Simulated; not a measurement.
# Bands, cutoff and cost in G0W0 for BiOBr (P4/nmm), part 2 of 2

Wanted: a G0W0 gap for BiOBr (P4/nmm) that is converged in bands and cutoff, or an estimate of the limit.

G0W0 on LDA, plane waves, PAW. Known limits of the many-body steps: not at the basis limit; no spin-orbit coupling; coarse k mesh.

So far. Step 4 (1111 empty bands, screening to 250 eV): Against the run with 4×4×2 mesh, 516 empty bands, screening to 150 eV, the gap moves by +0.09 eV.

The database entry behind the starting cell differs from later determinations by our own check (0.1 to 0.3 % short, probably kX units), so it need not match the best structure at ambient conditions.

## (5) Changing the frequency model: 4×4×2 mesh, 1111 empty bands, screening to 250 eV, plasmon pole

A plasmon pole stands in for the full frequency dependence of the screening; this run shows what that costs in accuracy.

input.yaml reads:

```yaml
crystal:
  lattice:
    - [3.916, 0.0, 0.0]
    - [0.0, 3.916, 0.0]
    - [0.0, 0.0, 8.077]
  atoms:
    - { symbol: Bi, position: [0.0, 0.5, 0.154] }
    - { symbol: Bi, position: [0.5, 0.0, 0.846] }
    - { symbol: Br, position: [0.0, 0.5, 0.653] }
    - { symbol: Br, position: [0.5, 0.0, 0.347] }
    - { symbol: O, position: [0.0, 0.0, 0.0] }
    - { symbol: O, position: [0.5, 0.5, 0.0] }
kpoints:
  mp_grid: { grid: [4, 4, 2] }
hamiltonian:
  xc: lda
scf:
  occupations: { method: fixed }
gw:
  n_empty_bands: 1111
  ecut_chi: 250.0
  qp_bands: [v2, c2]
  qp_kpoints: band_edges
  screening: { model: godby_needs }
```

The run is started by

```
> dft run input.yaml --threads 3 --pin off --max-ram 64512MiB --backend cuda --events-out ev --progress --plain --runs-dir out --devices 1 --max-vram 24GiB  # rebuilt from the run's record
```

Numbers of over 12 decimals in the logs are rounded to 6 here.

The log of the run:

```text
GPUs: using 1 of 1 available (devices: 1).
[...]
GPU FFT provider: cuFFT
GPU libraries: cuBLAS 13.8.2, cuFFT 12.4.0, cuSOLVER 12.3.4
Crystal: 6 atoms, lattice volume = 123.861 Å³
Basis set: ecut = 420 eV, 2419 PW (Γ)
Bands: 34, of which v1, the nominal top of the filled ones, is band 28 counted from 1 (27 counted from 0)
Symmetry: 16 space group operations
[...]
k-points: 12 of 32
[...]
1    30      9.6153    -9.4705    -3.9170   -13.9999  0.8246    10.2295    10.2278  root
[...]
10    27      6.4978   -19.8763     2.5854   -16.4133  0.7865     5.6172     5.6202  root
    10    28      6.4978   -19.8763     2.5854   -16.4133  0.7865     5.6172     5.6202  root
    10    29     10.5245   -10.4290    -3.7843   -14.7464  0.8178    11.0589    11.0576  root
    10    30     10.5245   -10.4290    -3.7843   -14.7464  0.8178    11.0589    11.0576  root
[key lines of the parts left out:]
SCF converged after 7 iterations
Free energy (F): -30671.888215 eV
Fermi energy:    7.174507 eV
```

Wall time 73 s (1 × NVIDIA H100 80GB HBM3 (shared by 3 runs) with 3 threads of AMD EPYC 7R13 (Zen 3), shared host); peak memory 4.8 GiB; 2.8 min of CPU time.

Numbers from this step:

| Property | Result |
| --- | --- |
| bands summed | 1139 |
| plasmon-pole fit frequency | 24.97 eV |
| RPA ε∞ on this mesh (eigenvalues) | 5.565, 7.516, 7.516 |
| plane waves in the screening matrix | 1109 |
| G0W0 gap on the mesh | 3.259 eV |
| k of the valence top | 0, -0.5, -0.5 |
| k of the conduction bottom | 0, 0, -0.5 |
| starting gap on the mesh | 2.159 eV |
| least direct G0W0 gap on the computed points | 3.530 eV |

Against the run with 4×4×2 mesh, 1111 empty bands, screening to 250 eV, the gap moves by −0.03 eV.

## (6) Changing the files and raising the bands: 4×4×2 mesh, 1647 empty bands, screening to 325 eV, hard PAW files

Other atomic data (hard PAW) test the pseudisation: the cutoff goes from 420 to 930 eV and the valence electrons from 56 to 92, which opens shells that were frozen. Bands and screening cutoff change too, so the step is no clean test of the files.

Changes to input.yaml since step 5:

```diff
@@ -16,2 +16,3 @@
   xc: lda
+  pseudopotentials: { kind: paw, source: dft }
 scf:
@@ -19,6 +20,6 @@
 gw:
-  n_empty_bands: 1111
-  ecut_chi: 250.0
+  n_empty_bands: 1647
+  ecut_chi: 325.0
   qp_bands: [v2, c2]
   qp_kpoints: band_edges
-  screening: { model: godby_needs }
+  screening: { model: contour_deformation }
```

The log of the run:

```text
GPUs: using 1 of 1 available (devices: 1).
[...]
GPU FFT provider: cuFFT
GPU libraries: cuBLAS 13.8.2, cuFFT 12.4.0, cuSOLVER 12.3.4
Crystal: 6 atoms, lattice volume = 123.861 Å³
Basis set: ecut = 930 eV, 7965 PW (Γ)
Bands: 56, of which v1, the nominal top of the filled ones, is band 46 counted from 1 (45 counted from 0)
Symmetry: 16 space group operations
[...]
k-points: 12 of 32
[...]
1    48     11.5445    -9.4380    -4.0368   -13.9637  0.8091    12.0358    12.0333  root
[...]
10    45      8.4236   -19.8814     2.5085   -16.4174  0.7440     7.4474     7.4681  root
    10    46      8.4236   -19.8814     2.5085   -16.4174  0.7440     7.4474     7.4681  root
    10    47     12.4553   -10.4023    -3.9078   -14.7191  0.7994    12.8661    12.8643  root
    10    48     12.4553   -10.4023    -3.9078   -14.7191  0.7994    12.8661    12.8643  root
[key lines of the parts left out:]
SCF converged after 9 iterations
Free energy (F): -44727.757480 eV
Fermi energy:    9.099189 eV
```

The job ended after 2.2 min (1 × NVIDIA H100 80GB HBM3 (shared by 3 runs) with 3 threads; peak memory 8.9 GiB).

Numbers from this step:

```yaml
bands_summed: 1693
rpa_eps_infinity_on_this_mesh_eigenvalues: 5.560, 7.500, 7.500
plane_waves_in_the_screening_matrix: 1643
g0w0_gap_on_the_mesh: 3.319 eV
k_of_the_valence_top: 0, -0.5, -0.5
k_of_the_conduction_bottom: 0, 0, -0.5
starting_gap_on_the_mesh: 2.166 eV
least_direct_g0w0_gap_on_the_computed_points: 3.512 eV
```

Against the run with 4×4×2 mesh, 1111 empty bands, screening to 250 eV, the gap moves by +0.03 eV.

## (7) Side by side

Times are wall times on 1 × NVIDIA H100 80GB HBM3 (shared by 3 runs) with 3 threads of AMD EPYC 7R13 (Zen 3), shared host, good to a factor of about two.

| mesh | files | frequency | bands summed | cutoff (eV) | start (eV) | G0W0 (eV) | time | host memory (GiB) |
| --- | --- | --- | --- | --- | --- | --- | --- | --- |
| 4×4×2 | default PAW | contour deformation | 210 | 75 | 2.159 | 3.028 | 7.2 s | 1.2 |
| 4×4×2 | default PAW | contour deformation | 544 | 150 | 2.159 | 3.197 | 15 s | 1.8 |
| 4×4×2 | default PAW | contour deformation | 1139 | 250 | 2.159 | 3.285 | 57 s | 3.9 |
| 4×4×2 | default PAW | plasmon pole | 1139 | 250 | 2.159 | 3.259 | 73 s | 4.8 |
| 4×4×2 | hard PAW | contour deformation | 1693 | 325 | 2.166 | 3.319 | 2.2 min | 8.9 |

How the two edges are built up, in eV (the quasiparticle level is the starting level plus Σx plus Σc less Vxc):

| run | edge | start | Σx | Σc | Vxc | Z | QP |
| --- | --- | --- | --- | --- | --- | --- | --- |
| 210 bands | valence top | 7.13 | -21.18 | 2.69 | -18.39 | 0.76 | 7.04 |
| 210 bands | conduction bottom | 9.33 | -9.79 | -3.40 | -13.92 | 0.81 | 10.06 |
| 544 bands | valence top | 7.17 | -21.09 | 2.36 | -18.20 | 0.75 | 6.65 |
| 544 bands | conduction bottom | 9.33 | -9.79 | -3.62 | -13.92 | 0.81 | 9.84 |
| 1139 bands | valence top | 7.17 | -21.09 | 2.17 | -18.20 | 0.75 | 6.46 |
| 1139 bands | conduction bottom | 9.33 | -9.79 | -3.72 | -13.92 | 0.80 | 9.75 |

 Where G0W0 reorders the edges (210 bands), the two states listed lie further apart at the start than the starting gap.

## (8) What came out

* 210 bands, 75 eV: 3.028 eV
* 544 bands, 150 eV: 3.197 eV
* 1139 bands, 250 eV: 3.285 eV
* estimated limit in bands and cutoff: 3.37 eV
* mesh and start: 4×4×2, LDA

A line in one over the bands through the two highest rungs gives 3.37 eV, +0.08 eV from the top rung; the pair below can't check it, so it is rough. The rungs stand 0.34 eV (210 bands), 0.17 eV (544 bands) and 0.08 eV (1139 bands) from it. From 210 to 1139 bands the gap moves by +0.26 eV while the time grows 7.9-fold. The plasmon-pole model gives −0.03 eV against contour deformation, 2 % of the correction (the least direct gap moves by +0.04 eV), and saved no time in this program. With hard PAW files and 1693 bands the gap is 3.32 eV; the line for the default PAW files gives 3.31 eV at that count, a difference of +0.01 eV that holds the line's own error too. The cheapest rung within 0.1 eV of this estimate is that with 1139 bands (57 s). The 4×4×2 mesh misses a band edge: over a band path and its finer mesh (run apart) the LDA gap is 2.04 eV, so the G0W0 gap over the zone may lie about 0.12 eV below its value on the mesh. The 4×4×2 mesh is coarse for this cell (its supercell is 16 Å along the shortest edge). The RPA ε∞ on it, from the LDA start, is 5.56 and 7.52; such meshes misread the long-range screening, most where the gap is narrow. Where an edge is built on 6p states of lead, bismuth or thallium, scalar-relativistic gaps usually stand too wide, by a few tenths to over one eV. The many-body steps are scalar-relativistic: spin-orbit coupling is not in them.

[Paths, hosts, dates, memory and timing lines, banners, echoed tables and standing remarks are left out of the program output.]

[Logs are printed without paths, hosts, clocks, repeated set-up lines and the standing remarks that a program may print on its own settings, such as how far it seeks lower states.]

[Runs of the session that timed out or met a known fault of the program may be left out.]

[Cells called generated may have been cut or substituted from an entry of the Crystallography Open Database or the Materials Project.]

[Hosts, paths, dates, database ids (printed as entryN), source tags and the programs' standing remarks are cut or masked in the printed files.]
